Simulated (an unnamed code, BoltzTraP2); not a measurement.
# Band extrema and thermoelectric coefficients of NaHF2, part 4 of 4

How do electrons and holes move in NaHF2? Find the band edges, their curvature and the transport coefficients against doping.

unnamed code; DFT PBEsol+D3(BJ), scalar-relativistic, plane waves, PAW.

So far, gap on the ground-state mesh (eV): step 2 (a first look on a coarse mesh) 6.41; step 3 (relaxing cell and atoms, k-mesh 6×6×8, smearing width 0.02 eV) 6.68; step 6 (k-mesh 6×6×8, smearing width 0.01 eV, other band count) 6.68.

## 8. The same bands in BoltzTraP2

BoltzTraP2 reads the same dense bands, as an independent check.

This step: DFT PBEsol+D3(BJ), scalar-relativistic, plane waves, PAW; rigid bands, constant relaxation time (BoltzTraP2 26.3.1).

The run is started by

```console
$ btp2 -vv -n 2 interpolate -m 5 -e -0.19 -E 0.19 boltztrap.boltztrap
$ btp2 -vv -n 2 integrate interpolation.bt2 200:900:200
```

Numbers of over 12 decimals in the logs are rounded to 6 here.

Output:

```text
[... loader messages cut ...]
INFO    │ successfully loaded a VASP calculation
INFO    │ Fermi energy: 0.098624
INFO    │ Number of independent second-order linear response tensors: 4
INFO    │ Nvalence (before BANDANA) = 24.0
INFO    │ BANDANA output
INFO    │ 7 -0.109131 -0.061811 True
INFO    │ 8 -0.090412 -0.049122 True
INFO    │ 9 -0.068875 -0.045979 True
INFO    │ 10 -0.056192 -0.037074 True
INFO    │ 11 -0.043667 -0.024068 True
INFO    │ 12 0.221316 0.415260 True
INFO    │ Nvalence (after BANDANA chops off low and high lying bands) = 10.0
INFO    │ there are 337 irreducible k points in the input
INFO    │ 1685 irreducible k points have been requested
INFO    │ 4 unique rotations
INFO    │ 6740 total k points in the sphere
INFO    │ 1781 irreducible k points have been generated
INFO    │ the interpolation took 0.221 s
INFO    │ about to save the results to <dir>
INFO    │ saving the results took 0.0405 s
INFO    │ successfully loaded a BT2 calculation
INFO    │ Fermi energy: 0.098624
INFO    │ sucessfully loaded interpolation.bt2
INFO    │ rebuilding the bands took 0.172 s
INFO    │ computing the DOS took 0.0578 s
INFO    │ smoothing the DOS took 0.00126 s
INFO    │ Temperatures: [200. 400. 600. 800.]
INFO    │ Fermi level from DFT: 0.098624
INFO    │ Refined Fermi level: 0.098546
INFO    │ Intrinsic chemical potential for each T: [0.09854646 0.09854646 0.09854646 0.09854646]
INFO    │ Chemical potentials: [-0.08569542 -0.08537885 -0.08506228 ...  0.39168732  0.39200389
INFO    │   0.39232046]
INFO    │ computing the FD moments took 1.09 s
INFO    │ trace output file: interpolation.trace
INFO    │ conductivity/seebeck output file: interpolation.condtens
INFO    │ Hall coefficient output file: interpolation.halltens
INFO    │ JSON output file: interpolation.btj
```

Elapsed: 6.7 s, on 2 threads of Arm Neoverse V1, shared host; peak memory 0.46 GiB.

Resolved: 1.6 or more steps of the interpolation mesh to the thermal or Fermi wavevector, and some 400 points in the thermal shell; interpolated between the rows of .condtens and .halltens to the stated doping. Transport, by row, the first 40 of 48 rows:

```csv
T (K),"doping (cm^-3, + holes)",mu - E_VBM (eV),S x (uV/K),S y (uV/K),S z (uV/K),sigma/tau x (1/(Ω m s)),sigma/tau y (1/(Ω m s)),sigma/tau z (1/(Ω m s)),kappa_e/tau x (W/(m K s)),kappa_e/tau y (W/(m K s)),kappa_e/tau z (W/(m K s)),"R_H xyz, B along z (cm³/C)",resolved by the mesh
200,-1.00e21,7.253,-3.4,-10,-0.5,5.23e19,4.63e19,4.74e19,1.97e14,2.25e14,2.10e14,-0.00558,no
200,-3.00e20,6.951,-60.4,-58.9,-53.4,1.28e19,1.33e19,1.22e19,6.42e13,5.64e13,6.19e13,-0.0202,no
200,-1.00e20,6.812,-73.4,-99.8,-98.8,4.87e18,4.70e18,4.62e18,2.22e13,1.86e13,2.13e13,-0.0601,no
200,-3.00e19,6.731,-101.7,-87.3,-95,1.44e18,1.50e18,1.48e18,5.94e12,5.24e12,5.27e12,-0.196,no
200,-1.00e19,6.697,-176.4,-188.8,-184.7,5.47e17,5.30e17,5.29e17,1.77e12,1.41e12,1.56e12,-0.56,no
200,-1.00e18,6.647,-395.8,-411.9,-405.2,4.73e16,4.29e16,4.41e16,1.21e11,9.95e10,1.09e11,-6.94,no
200,1.00e18,0.0935,687.1,691.6,665.7,4.93e15,1.32e16,1.04e15,1.88e10,5.06e10,2.94e9,6.25,yes
200,1.00e19,0.0536,489.2,493.7,467.7,4.93e16,1.32e17,1.04e16,1.89e11,5.09e11,2.94e10,0.625,yes
200,3.00e19,0.0342,395.5,399.9,373.8,1.48e17,3.97e17,3.10e16,5.68e11,1.53e12,8.78e10,0.208,yes
200,1.00e20,0.0117,294.9,298.8,272.5,4.89e17,1.32e18,1.02e17,1.90e12,5.12e12,2.88e11,0.0623,yes
200,3.00e20,-0.012,208.6,211.1,183.1,1.45e18,3.96e18,2.92e17,5.72e12,1.56e13,8.30e11,0.0206,yes
200,1.00e21,-0.0475,125.4,126.7,89,4.68e18,1.30e19,8.32e17,1.94e13,5.40e13,2.43e12,0.00615,no
400,-1.00e21,7.252,-15.1,-16.3,-25,4.59e19,4.50e19,4.45e19,3.84e14,3.82e14,3.83e14,-0.00575,no
400,-3.00e20,6.943,-65.4,-66.1,-68.3,1.34e19,1.29e19,1.29e19,1.29e14,1.19e14,1.31e14,-0.0208,no
400,-1.00e20,6.802,-105.9,-108.2,-111,4.74e18,4.56e18,4.72e18,3.88e13,3.57e13,3.65e13,-0.0613,no
400,-3.00e19,6.716,-178.8,-176.2,-179.2,1.41e18,1.36e18,1.38e18,1.17e13,1.15e13,1.18e13,-0.211,no
400,-1.00e19,6.665,-263.8,-263,-265,4.84e17,4.67e17,4.72e17,3.70e12,3.49e12,3.63e12,-0.62,no
400,-1.00e18,6.58,-460.2,-461.3,-462.4,4.85e16,4.65e16,4.71e16,3.51e11,3.25e11,3.40e11,-6.26,no
400,1.00e18,0.2265,782.9,784.1,732.7,4.55e15,1.26e16,7.19e14,3.21e10,8.55e10,3.27e9,6.19,yes
400,1.00e19,0.147,584.7,585.8,534.9,4.55e16,1.26e17,7.18e15,3.23e11,8.58e11,3.41e10,0.619,yes
400,3.00e19,0.1088,490.3,491.4,440.3,1.36e17,3.77e17,2.14e16,9.71e11,2.57e12,1.03e11,0.206,yes
400,1.00e20,0.0662,387.5,388.4,337,4.53e17,1.25e18,7.05e16,3.24e12,8.58e12,3.43e11,0.0619,yes
400,3.00e20,0.0253,295.3,295.9,243.3,1.35e18,3.74e18,2.03e17,9.73e12,2.58e13,1.03e12,0.0206,yes
400,1.00e21,-0.0262,199.2,198.9,143.2,4.40e18,1.22e19,5.87e17,3.26e13,8.58e13,3.52e12,0.00616,yes
600,-1.00e21,7.25,-33.5,-33.1,-37.7,4.38e19,4.30e19,4.29e19,5.89e14,5.63e14,5.73e14,-0.00601,no
600,-3.00e20,6.937,-81.8,-81.9,-83.8,1.36e19,1.30e19,1.34e19,1.79e14,1.71e14,1.80e14,-0.0207,no
600,-1.00e20,6.788,-140.8,-140.7,-141.8,4.65e18,4.45e18,4.62e18,5.66e13,5.38e13,5.51e13,-0.0622,no
600,-3.00e19,6.69,-228.7,-228.2,-230.4,1.41e18,1.35e18,1.38e18,1.65e13,1.59e13,1.63e13,-0.21,no
600,-1.00e19,6.622,-317.8,-317.3,-319.5,4.73e17,4.54e17,4.64e17,5.40e12,5.17e12,5.32e12,-0.627,no
600,-1.00e18,6.498,-514,-513.7,-515.8,4.75e16,4.55e16,4.65e16,5.32e11,5.07e11,5.23e11,-6.27,no
600,1.00e18,0.3743,836.3,829.6,804.6,4.26e15,1.17e16,5.44e14,4.40e10,9.89e10,8.30e9,6.12,yes
600,1.00e19,0.2552,638.2,631.3,607.2,4.26e16,1.17e17,5.43e15,4.46e11,9.94e11,8.55e10,0.612,yes
600,3.00e19,0.1981,543.7,536.7,513,1.28e17,3.50e17,1.63e16,1.34e12,2.98e12,2.58e11,0.204,yes
600,1.00e20,0.1351,440.4,433.2,410.3,4.25e17,1.16e18,5.37e16,4.47e12,9.93e12,8.68e11,0.0611,yes
600,3.00e20,0.0759,347,339.4,318.6,1.27e18,3.47e18,1.57e17,1.34e13,2.97e13,2.65e12,0.0203,yes
600,1.00e21,0.0056,247.3,238.3,226.2,4.16e18,1.14e19,4.78e17,4.51e13,9.81e13,9.25e12,0.00607,yes
800,-1.00e21,7.246,-48.3,-48.1,-49,4.29e19,4.20e19,4.22e19,7.86e14,7.56e14,7.63e14,-0.00615,no
800,-3.00e20,6.928,-101.7,-102.1,-102.5,1.35e19,1.29e19,1.34e19,2.29e14,2.21e14,2.26e14,-0.0208,no
800,-1.00e20,6.77,-171.6,-171.5,-172.2,4.60e18,4.40e18,4.56e18,7.32e13,7.03e13,7.21e13,-0.0625,no
800,-3.00e19,6.656,-264.7,-264.5,-266,1.39e18,1.33e18,1.38e18,2.13e13,2.05e13,2.10e13,-0.209,no
```

Where its mesh resolves the carriers it lies within 1 µV/K of the own sums, in the mean over directions.

## 9. Results

```json
{
 "gap": "6.677 eV, indirect",
 "valence-band maximum": "Y",
 "conduction-band minimum": "Γ",
 "electron masses (mₑ)": "0.567, 0.602, 0.603",
 "hole masses (mₑ)": "1.96, 4.97, 16.3",
 "Seebeck coefficient at 300 K, n-type 1e19 cm⁻³ (x, y, z)": "-231, -231, -234 µV/K",
 "Seebeck coefficient at 300 K, p-type 1e19 cm⁻³ (x, y, z)": "546, 548, 507 µV/K"
}
```

**Reading.** NaHF2 has an indirect gap of 6.68 eV at this level, from Y to Γ, with conductivity masses of 0.59 mₑ (from the curvature) for electrons and 3.9 mₑ for holes. The conduction valley is nearly isotropic. BoltzTraP2 and the finer own interpolation differ by 0 µV/K in the median over 6 shared points, 1 at most. Between 1e17 and 1e18 cm⁻³ the Seebeck coefficient of holes falls by 198 µV/K, the (k/e) ln 10 = 198 µV/K a decade of a non-degenerate gas. Holes this heavy tend to trap themselves as small polarons, for which band transport fails. Holes in wide-gap halides tend to trap themselves and hop, and such crystals are hard to dope, so the p-type rows are formal. Semilocal functionals usually give gaps that are too small, and light masses that are too light along with them. Heavy hole masses rest on level differences of a few meV, which the changing plane-wave count disturbs at this cutoff; they can be off by a quarter.

[Launcher and loader lines and one remark on files are left out of these logs.]

[Logs are printed without paths, hosts, clocks, repeated set-up lines and the standing remarks that a program may print on its own settings, such as how far it seeks lower states.]

[Hosts, paths, dates, database ids (printed as entryN), source tags and the programs' standing remarks are cut or masked in the printed files.]
